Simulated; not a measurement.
## Polarisability and absorbance of two-dimensional NiH2S2 (model structure)

Wanted: the polarisability per area and the absorbance of a NiH2S2 (model structure) sheet. The structure is a model built here, which may or may not match a known phase.

Program: an electronic-structure code. Level of theory: DFT, PBE+U, plane-wave PAW, default files, scalar-relativistic, independent-particle optical response without local fields. Results are calculated unless marked as measured.

### Step 1. Starting point

The cell holds 5 atoms: 1 Ni, 2 S and 2 H. Its edges and angles: a = 3.842 Å, b = 3.838 Å, c = 33.516 Å, α = 90.0°, β = 90.0°, γ = 60.0°. All O replaced by S in a single layer of NiH2O2. Vacuum lies along c. The height across the vacuum is the one that the program set for its solve, not the one typed.

### Step 2. Relaxation

Spectra hang on bond lengths, so the cell is first brought to its minimum.

This step: DFT, PBE+U, plane-wave PAW, default files, scalar-relativistic, relaxation.

Contents of input.yaml:

```yaml
crystal:
  lattice:
    - [3.84171174, 0.0, 0.0]
    - [1.91683525, 3.32524001, 0.0]
    - [0.0, 0.0, 19.97958567]
  atoms:
    - { symbol: Ni, position: [0.66766804, 0.66640005, 0.49999376], spin: 1.0 }
    - { symbol: S, position: [0.0, 0.0, 0.43752231] }
    - { symbol: S, position: [0.33386104, 0.33463996, 0.56244883] }
    - { symbol: H, position: [0.00499622, 0.99027382, 0.37842345] }
    - { symbol: H, position: [0.33617857, 0.33759245, 0.62157655] }
  periodic: [true, true, false]
magnetization:
  spin_polarized: true
kpoints:
  mp_grid: { grid: [8, 8, 1] }
scf:
  occupations: { method: fermi_dirac, width: 0.05 }
hamiltonian:
  xc: pbe
  pseudopotentials: { kind: paw }
  hubbard: [{ species: Ni, l: d, u_eff: 6.2 }]
output:
  forces: true
  stress: true
relax:
  f_tol: 0.02
  max_steps: 50
  cell: {}
```

Started as:

```
$ dft run input.yaml --threads 4 --pin off --max-ram 8192MiB --backend cpu --events-out ev --progress --plain --runs-dir out
```

Numbers of over 12 decimals in the logs are rounded to 6 here.

What it wrote:

```text
Warning: crystal.periodic: the lattice vector that does not repeat stood 0.000° off the slab's normal, 19.980 Å along it as the deck builds it. The run solves the slab on a vector along the normal, 33.516 Å long, with every atom where it was (on the deck's vector they left 15.12 Å outside them, and the widest stretch free of ions among them is 1.25 Å). A fractional position that the run reports is one of the run's ce [...]
crystal.periodic: the lattice vector that does not repeat stood 0.000° off the slab's normal, 19.980 Å along it as the deck builds it. The run solves the slab on a vector along the normal, 33.516 Å long, with every atom where it was (on the deck's vector they left 15.12 Å outside them, and the widest stretch free of ions among them is 1.25 Å). A fractional position that the run reports is one of the run's cell, which [...]
Ni: projections on atomic orbitals take those of the free atom [Ne] 3s2 3p6 3d8 4s2, of charge +0.00 (hamiltonian.pseudopotentials.projection_atoms); the dataset's partial waves leave at most 1.6e-6 of an orbital's norm unspanned inside its sphere
S: projections on atomic orbitals take those of the free atom [Ne] 3s2 3p4, of charge +0.00 (hamiltonian.pseudopotentials.projection_atoms); the dataset's partial waves leave at most 1.6e-7 of an orbital's norm unspanned inside its sphere
H: projections on atomic orbitals take those of the free atom 1s1, of charge +0.00 (hamiltonian.pseudopotentials.projection_atoms); the dataset's partial waves leave at most 1.2e-11 of an orbital's norm unspanned inside its sphere
Engine: dft, x86_64-unknown-linux-gnu
Pseudopotentials: kind: paw
Pseudopotential: Ni, paw, valence charge 18, recommended cutoff 420 eV (normal), Ni.paw
Pseudopotential: S, paw, valence charge 6, recommended cutoff 420 eV (normal), S.paw
Pseudopotential: H, paw, valence charge 1, recommended cutoff 420 eV (normal), H.paw
Functional definition: PBE
  parameter kappa = 0.804
  parameter beta = 0.066725
  exchange = pbe_x(kappa = kappa, mu = beta*pi^2/3)
  correlation = pbe_c(beta = beta)
Crystal: 5 atoms, lattice volume = 428.156 Å³
Basis set: ecut = 420 eV, 8345 PW (Γ), exchange–correlation on 54×54×450 points (8 copies of the dense FFT grid, shifted against one another)
Bands: 22, of which v1, the nominal top of the filled ones, is band 16 counted from 1 (15 counted from 0)
Symmetry: 1 space group operations
Space group: P1 (ITA 1), of the structure as read, at distance tolerance 7.5e-5 Å
Magnetic group: BNS 1.1 (UNI 1), of the structure as read, at distance tolerance 7.5e-5 Å
k-points: 34 of 64 (time reversal used)
Non-local potential: Ni, projectors of the file, l = 0: 3, l = 1: 2, l = 2: 3, l = 3: 1
Non-local potential: S, projectors of the file, l = 0: 2, l = 1: 2, l = 2: 2
Non-local potential: H, projectors of the file, l = 0: 2, l = 1: 1
PAW form: soft (Blöchl's): semilocal exchange-correlation on the pseudo side does not see the compensation charge
PAW one-centre angular grid: Ni, 590 points (default); XC on 64 Gauss nodes
PAW one-centre angular grid: S, 110 points (default); XC on 64 Gauss nodes
PAW one-centre angular grid: H, 110 points (default); XC on 64 Gauss nodes
Initial density: superposition of atomic densities (neutral atoms: chi_scale 0, normalization atom)
Starting moments: Σ|m| = 1 μB on 1 of 5 sites
Initial wavefunctions: pseudopotential atomic-orbital guess
Functional: x = pbe(κ = 0.804, μ = 0.219515), c = pbe(β = 0.066725)
SCF iter   1: F=—  HF=-7673.583015 eV  |F-HF|=—  |Δ(HF+E_count)|=         —  Δρ=5.25e-2 (↑2.12e-2 ↓5.25e-2)  dr2=1.86e1  dr2_m=1.17e0  M=0.129 μB ∫|m|=0.282 μB  β_m=0.30  ethr=3.10e-3  ⟨swp⟩=14.4  Hψ=12329  notcnv=0
preconditioner: auto → none  [metal: Δε(μ)=0.082 eV  Ē_g=10.786 eV  σ=0.050 eV  W_gap=0.39  n_scr=18 (ndim 8)  ℏωp=8.8 eV  f_vac=0.780  D(μ)=2.20/eV (n_scr^D=10)  sad-step TF]
SCF iter   2: F=—  HF=-7672.998152 eV  |F-HF|=—  |Δ(HF+E_count)|=   5.85e-1  Δρ=4.65e-2 (↑1.31e-2 ↓4.65e-2)  dr2=7.91e0  dr2_m=1.91e0  M=1.995 μB ∫|m|=2.028 μB  β_m=1.00  ethr=3.10e-3  ⟨swp⟩=4.0  Hψ=4353  notcnv=0  defer=68
preconditioner: auto → Resta (q_TF=auto, 1.771 Å⁻¹)  ε∞=1.8  [insulator: Δε(μ)=0.419 eV  Ē_g=9.876 eV  σ=0.050 eV  W_gap=0.96  n_scr=18 (ndim 8)  ℏωp=8.8 eV  f_vac=0.776  D(μ)=0.10/eV (n_scr^D=2)  ε∞_Penn≈1.8  vacuum switching on, ρ_ref=7.1e-3 e/Å³]
spin=Collinear: Resta preconditioning applied to the charge; magnetization (m = ρ↑ − ρ↓) channel mixes plain (no charge-response kernel on spin).
SCF iter   3: F=—  HF=-7672.186793 eV  |F-HF|=—  |Δ(HF+E_count)|=   8.11e-1  Δρ=1.17e-2 (↑1.17e-2 ↓1.05e-2)  dr2=1.38e0  dr2_m=1.04e-2  M=2.000 μB ∫|m|=2.053 μB  β_m=0.30  ethr=3.10e-3  ⟨swp⟩=3.4  Hψ=3863  notcnv=0  defer=66
SCF iter   4: F=—  HF=-7672.948546 eV  |F-HF|=—  |Δ(HF+E_count)|=   7.62e-1  Δρ=3.36e-2 (↑6.23e-3 ↓3.36e-2)  dr2=5.43e0  dr2_m=8.22e-1  M=1.498 μB ∫|m|=1.541 μB  β_m=0.30  ethr=3.10e-3  ⟨swp⟩=3.5  Hψ=3910  notcnv=0  defer=68
SCF iter   5: F=—  HF=-7672.637401 eV  |F-HF|=—  |Δ(HF+E_count)|=   3.11e-1  Δρ=2.91e-3 (↑2.91e-3 ↓2.81e-3)  dr2=2.58e-2  dr2_m=2.39e-2  M=1.999 μB ∫|m|=2.048 μB  β_m=1.00  ethr=3.10e-3  ⟨swp⟩=3.4  Hψ=3408  notcnv=0  defer=69
SCF iter   6: F=—  HF=-7672.882599 eV  |F-HF|=—  |Δ(HF+E_count)|=   2.45e-1  Δρ=6.42e-3 (↑4.49e-4 ↓6.42e-3)  dr2=1.71e-1  dr2_m=4.32e-2  M=2.000 μB ∫|m|=2.074 μB  β_m=1.00  ethr=8.07e-5  ⟨swp⟩=3.3  Hψ=3603  notcnv=0  defer=69
SCF iter   7: F=—  HF=-7673.077515 eV  |F-HF|=—  |Δ(HF+E_count)|=   1.95e-1  Δρ=6.55e-3 (↑2.47e-3 ↓6.55e-3)  dr2=3.52e-1  dr2_m=1.64e-2  M=2.000 μB ∫|m|=2.076 μB  β_m=1.00  ethr=8.07e-5  ⟨swp⟩=2.2  Hψ=2141  notcnv=0  defer=68
SCF iter   8: F=—  HF=-7673.245092 eV  |F-HF|=—  |Δ(HF+E_count)|=   1.68e-1  Δρ=7.05e-3 (↑3.99e-3 ↓7.05e-3)  dr2=5.31e-1  dr2_m=9.21e-3  M=2.000 μB ∫|m|=2.073 μB  β_m=1.00  ethr=8.07e-5  ⟨swp⟩=2.1  Hψ=2177  notcnv=0  defer=68
SCF iter   9: F=—  HF=-7673.390456 eV  |F-HF|=—  |Δ(HF+E_count)|=   1.45e-1  Δρ=7.92e-3 (↑5.39e-3 ↓7.92e-3)  dr2=7.89e-1  dr2_m=6.29e-3  M=2.000 μB ∫|m|=2.071 μB  β_m=0.30  ethr=8.07e-5  ⟨swp⟩=2.3  Hψ=1824  notcnv=0  defer=68
Mixer restart at iter 9: flushing history
spin-set hold released at iteration 9 (site moments contracting): the magnetisation degrees of freedom join the quasi-Newton model from the next iteration; the mixer history was flushed
SCF iter  10: F=—  HF=-7673.342030 eV  |F-HF|=—  |Δ(HF+E_count)|=   4.84e-2  Δρ=3.18e-3 (↑1.91e-3 ↓3.18e-3)  dr2=3.51e-2  dr2_m=5.74e-3  M=2.000 μB ∫|m|=2.059 μB  β_m=0.29  ethr=8.07e-5  ⟨swp⟩=4.4  Hψ=4050  notcnv=0  defer=81
[...]
SCF iter   7: F=—  HF=-7674.178547 eV  |F-HF|=—  |Δ(HF+E_count)|=   1.29e-1  Δρ=8.09e-4 (↑5.69e-4 ↓8.09e-4)  dr2=9.40e-3  dr2_m=2.78e-4  M=2.000 μB ∫|m|=2.065 μB  β_m=1.00  ethr=1.97e-4  ⟨swp⟩=2.5  Hψ=2845  notcnv=0  defer=68
SCF iter   8: F=—  HF=-7674.282754 eV  |F-HF|=—  |Δ(HF+E_count)|=   1.04e-1  Δρ=1.16e-3 (↑3.46e-4 ↓1.16e-3)  dr2=4.84e-3  dr2_m=1.72e-3  M=2.000 μB ∫|m|=2.067 μB  β_m=1.00  ethr=2.94e-5  ⟨swp⟩=2.8  Hψ=3197  notcnv=0  defer=69
[...]
SCF iter  12: F=—  HF=-7674.417365 eV  |F-HF|=—  |Δ(HF+E_count)|=   1.05e-2  Δρ=2.87e-4 (↑2.37e-4 ↓2.87e-4)  dr2=1.06e-3  dr2_m=7.42e-6  M=2.000 μB ∫|m|=2.065 μB  β_m=0.30  ethr=1.51e-5  ⟨swp⟩=3.1  Hψ=3383  notcnv=0  defer=74
SCF iter  13: F=—  HF=-7674.430006 eV  |F-HF|=—  |Δ(HF+E_count)|=   1.26e-2  Δρ=5.75e-4 (↑4.05e-5 ↓5.75e-4)  dr2=1.41e-3  dr2_m=3.09e-4  M=2.000 μB ∫|m|=2.066 μB  β_m=1.00  ethr=3.31e-6  ⟨swp⟩=2.1  Hψ=2688  notcnv=0  defer=78
SCF iter  14: F=—  HF=-7674.436496 eV  |F-HF|=—  |Δ(HF+E_count)|=   6.49e-3  Δρ=1.14e-4 (↑1.14e-4 ↓6.05e-5)  dr2=2.24e-5  dr2_m=2.68e-5  M=2.000 μB ∫|m|=2.065 μB  β_m=1.00  ethr=3.31e-6  ⟨swp⟩=2.8  Hψ=2849  notcnv=0  defer=78
SCF iter  15: F=—  HF=-7674.440895 eV  |F-HF|=—  |Δ(HF+E_count)|=   4.40e-3  Δρ=2.79e-4 (↑1.26e-4 ↓2.79e-4)  dr2=9.96e-5  dr2_m=1.56e-4  M=2.000 μB ∫|m|=2.065 μB  β_m=1.00  ethr=7.00e-8  ⟨swp⟩=2.7  Hψ=2832  notcnv=0  defer=78
SCF iter  16: F=—  HF=-7674.443538 eV  |F-HF|=—  |Δ(HF+E_count)|=   2.64e-3  Δρ=3.62e-4 (↑1.22e-5 ↓3.62e-4)  dr2=5.88e-4  dr2_m=1.19e-4  M=2.000 μB ∫|m|=2.065 μB  β_m=0.30  ethr=7.00e-8  ⟨swp⟩=2.7  Hψ=2809  notcnv=0  defer=78
Mixer restart at iter 16: flushing history
spin-set hold released at iteration 16 (site moments' squared step at or under half its running peak, from the soft ceiling on): the magnetisation degrees of freedom join the quasi-Newton model from the next iteration; the mixer history was flushed
SCF iter  17: F=—  HF=-7674.445480 eV  |F-HF|=—  |Δ(HF+E_count)|=   1.94e-3  Δρ=2.77e-4 (↑1.32e-4 ↓2.77e-4)  dr2=1.68e-4  dr2_m=1.48e-4  M=2.000 μB ∫|m|=2.065 μB  β_m=0.65  ethr=7.00e-8  ⟨swp⟩=3.4  Hψ=3188  notcnv=0  defer=78
SCF iter  18: F=—  HF=-7674.448913 eV  |F-HF|=—  |Δ(HF+E_count)|=   3.43e-3  Δρ=8.48e-4 (↑1.87e-4 ↓8.48e-4)  dr2=3.49e-3  dr2_m=4.43e-4  M=2.000 μB ∫|m|=2.066 μB  β_m=0.52  ethr=7.00e-8  ⟨swp⟩=3.2  Hψ=3416  notcnv=0  defer=78
SCF iter  19: F=—  HF=-7674.448327 eV  |F-HF|=—  |Δ(HF+E_count)|=   5.85e-4  Δρ=1.59e-4 (↑1.59e-4 ↓1.08e-4)  dr2=1.96e-5  dr2_m=5.82e-5  M=2.000 μB ∫|m|=2.066 μB  β_m=0.66  ethr=7.00e-8  ⟨swp⟩=4.2  Hψ=4159  notcnv=0  defer=78
SCF iter  20: F=—  HF=-7674.448410 eV  |F-HF|=—  |Δ(HF+E_count)|=   8.32e-5  Δρ=3.16e-5 (↑2.52e-5 ↓3.16e-5)  dr2=1.08e-6  dr2_m=2.25e-6  M=2.000 μB ∫|m|=2.065 μB  β_m=0.79  ethr=6.11e-8  ⟨swp⟩=2.2  Hψ=2935  notcnv=0  defer=78
SCF iter  21: F=—  HF=-7674.448414 eV  |F-HF|=—  |Δ(HF+E_count)|=   3.45e-6  Δρ=1.72e-5 (↑4.41e-6 ↓1.72e-5)  dr2=6.30e-7  dr2_m=3.11e-7  M=2.000 μB ∫|m|=2.065 μB  β_m=0.90  ethr=3.38e-9  ⟨swp⟩=2.8  Hψ=2846  notcnv=0  defer=78
SCF iter  22: F=—  HF=-7674.448415 eV  |F-HF|=—  |Δ(HF+E_count)|=   1.51e-6  Δρ=9.68e-6 (↑3.91e-6 ↓9.68e-6)  dr2=3.92e-7  dr2_m=8.66e-8  M=2.000 μB ∫|m|=2.065 μB  β_m=0.95  ethr=1.97e-9  ⟨swp⟩=2.8  Hψ=2779  notcnv=0  defer=78
SCF iter  23: F=—  HF=-7674.448416 eV  |F-HF|=—  |Δ(HF+E_count)|=   6.04e-7  Δρ=4.48e-6 (↑4.03e-6 ↓4.48e-6)  dr2=2.89e-7  dr2_m=6.10e-9  M=2.000 μB ∫|m|=2.065 μB  β_m=0.82  ethr=1.23e-9  ⟨swp⟩=2.5  Hψ=2678  notcnv=0  defer=78
iter 24 met the thresholds in force, and the SCF goes on: an eigenvalue changes by 1.98 meV, over its tolerance of 0.50 meV (output.eigenvalues, Limitations)
SCF iter  24: F=-7674.448416 eV  HF=-7674.448416 eV  |F-HF|=5.15e-9  |Δ(HF+E_count)|=   3.29e-8  Δρ=1.28e-6 (↑1.01e-6 ↓1.28e-6)  dr2=1.35e-8  dr2_m=3.04e-9  M=2.000 μB ∫|m|=2.065 μB  β_m=0.80  ethr=3.13e-10  ⟨swp⟩=2.0  Hψ=4580  notcnv=0
iter 25 met the thresholds in force, and the SCF goes on: an eigenvalue changes by 0.13 meV, over its tolerance of 0.06 meV (output.eigenvalues, Limitations)
SCF iter  25: F=-7674.448416 eV  HF=-7674.448416 eV  |F-HF|=1.95e-9  |Δ(HF+E_count)|=   5.84e-9  Δρ=4.33e-7 (↑4.33e-7 ↓4.29e-7)  dr2=2.81e-9  dr2_m=4.43e-10  M=2.000 μB ∫|m|=2.065 μB  β_m=1.00  ethr=4.22e-11  ⟨swp⟩=1.4  Hψ=4230  notcnv=0
Mixer restart at iter 25: flushing history
SCF iter  26: F=-7674.448416 eV  HF=-7674.448416 eV  |F-HF|=5.40e-8  |Δ(HF+E_count)|=   1.02e-8  Δρ=1.33e-6 (↑7.85e-7 ↓1.33e-6)  dr2=5.60e-8  dr2_m=4.51e-10  M=2.000 μB ∫|m|=2.065 μB  ethr=8.78e-12  ⟨swp⟩=1.2  Hψ=4902  notcnv=0
SCF 1 converged in 26 iterations: F = -7674.448416 eV  dr2 = 5.60e-8
a single-point calculation of the run's input, under the relaxation's own `scf.mixing.negative_modes` where the relaxation goes by `scf.lower_state_search: light` itself or types `scf.max_iter`, was made at the relaxed geometry, from the atoms, in 26 SCF iterations in all. It converged +0.0 meV from the relaxation's final energy, with moments (1.60, 0.04, 0.04, 0.00, 0.00 Bohr magnetons, atom by atom), which does not count as lower, and the relaxation's result stands. No further magnetic order was relaxed to its end, and one can end lower (see `relax.adjacent_minimum`).
SCF converged after 9 iterations
Magnetization: 2.0000 μB (17.0000 up, 15.0000 down)
Absolute magnetization: 2.0633 μB (∫|ρ↑−ρ↓|, with the PAW one-centre terms)
Spin contamination: 0.0038 ħ² per cell (⟨S²⟩ above its minimum at these occupations)
Per-site moments (μB) at R_I (Å): [(1.598659, 1.021104), (0.035041, 0.558397), (0.035041, 0.558396), (0.00367964, 0.558397), (0.00367981, 0.558396)]
Free energy (F): -7674.448416 eV
Harris-Foulkes:  -7674.448416 eV  (|F-HF|=5.91e-11)
Internal energy: -7674.448416 eV  (E = F + TS)
E sigma→0 (E₀):  -7674.448416 eV
Fermi energy:    -3.269820 eV
--- Per-component energies (eV) ---
  E_band       = -861.497393
  E_kinetic    = 515.090517
  E_local      = -58948.862095  (includes V_loc(G=0)·N_el)
  E_nonlocal   = 699.378641
  E_hartree    = 28868.072058
  E_xc         = -293.717140
  E_vxc        = -302.911221  (∫ρ·V_xc dr)
  E_hubbard    = 1.195363  (on-site DFT+U / exact-exchange correction)
  E_vhub       = -23.610441  (the Hubbard potential's part of the band-sum identity)
  E_paw        = -2832.361935  (= ΣΔE_a)
  E_vpaw       = -536.725593  (= ΣTr[D̂ρ^β])
  E_aug_tail   = -0.001816  (compensation charges beyond the density's cutoff)
  E_ewald      = 24316.757990
  E_smearing   = -0.000000  (= −TS)
  E_closure    = -0.000000  (closes the sum)
  Σ components = -7674.448416   (vs F -7674.448416, Δ=0.00e0)
--- Forces (eV/Å), atoms counted from 1 ---
  atom   1  Ni    -0.00002495     0.00002096     0.00004071
  atom   2  S     -0.00000665     0.00089099     0.00352789
  atom   3  S     -0.00033502    -0.00035718    -0.00357908
  atom   4  H     -0.00000940    -0.00151651    -0.00166234
  atom   5  H      0.00037596     0.00096174     0.00167955
  max |Σ_I F_I| component: 6.73e-6 eV/Å
--- 2D stress c σ (N/m, compression-positive) ---
       -0.014931       0.000931       0.000000
        0.000931      -0.022871      -0.000000
        0.000000      -0.000000      -0.000000
  P = ½ c Tr σ = -0.0189 N/m
--- Relaxed structure (6 steps of the walk, 6 accepted, 1 SCFs on fresh bases) ---
  F+E_penalty+E_count = -7674.44841599 eV   max|allowed force component| = 3.580e-3 eV/Å   (the final SCF, on the basis selected at the relaxed cell)
  cell:  # Å, volume = 415.6169 Å³
    - [3.784373, 0.00228776, 0]
    - [1.890206, 3.277902, 0]
    - [0, 0, 33.516196]
  atoms:
    - { symbol: Ni, position: [0.668653, 0.665678, 0.298054] }
    - { symbol: S, position: [0.00192218, -0.000890443, 0.263298] }
    - { symbol: S, position: [0.335310, 0.332313, 0.332811] }
    - { symbol: H, position: [0.00147914, 0.999908, 0.222909] }
    - { symbol: H, position: [0.335340, 0.331899, 0.373200] }
```

Wall time 2 min (4 threads of Intel Xeon Platinum 8488C (Sapphire Rapids), shared host); peak memory 1.3 GiB.

With the open boundary the program solves in a cell lengthened to 33.5 Å along the normal; volumes below are of that cell.

Relaxation path:

| step | energy less that of the first step (eV) | largest force component (eV/Å) | volume (Å³) |
| --- | --- | --- | --- |
| 1 | 0.0000 | 7.3372 | 428.16 |
| 2 | -0.8098 | 2.6251 | 431.93 |
| 3 | -1.0308 | 0.7236 | 421.51 |
| 4 | -1.0526 | 0.3514 | 419.57 |
| 5 | -1.0615 | 0.0063 | 416.52 |
| 6 | -1.0618 | 0.0031 | 415.62 |
| 7* | -1.0607 | 0.0036 | 415.62 |
| 7* | -1.0607 | 0.0036 | 415.62 |

Relaxation steps marked * repeat the geometry before them on a plane-wave basis chosen anew for their cell, so energy and pressure can jump there.

| cell as run | before | after | change |
| --- | --- | --- | --- |
| a (Å) | 3.842 | 3.784 | -1.5 % |
| b (Å) | 3.838 | 3.784 | -1.4 % |
| γ (°) | 60.04 | 60.00 | -0.1 % |

The atoms that moved most (Å, along periodic axes as changes of fractional coordinates times the final cell, across vacuum about the mean position):

| atom | dx | dy | dz | length |
| --- | --- | --- | --- | --- |
| H4 | 0.005 | 0.032 | -0.090 | 0.095 |
| H5 | -0.014 | -0.019 | 0.089 | 0.092 |
| S2 | 0.006 | -0.003 | 0.083 | 0.083 |
| S3 | 0.001 | -0.008 | -0.083 | 0.083 |

The relaxation ends with a largest force component of 0.0036 eV/Å.

(Continued in part 2 of 2.)

[Logs are printed without paths, hosts, clocks, repeated set-up lines and the standing remarks that a program may print on its own settings, such as how far it seeks lower states.]

[Hosts, paths, dates, database ids (printed as entryN), source tags and the programs' standing remarks are cut or masked in the printed files.]
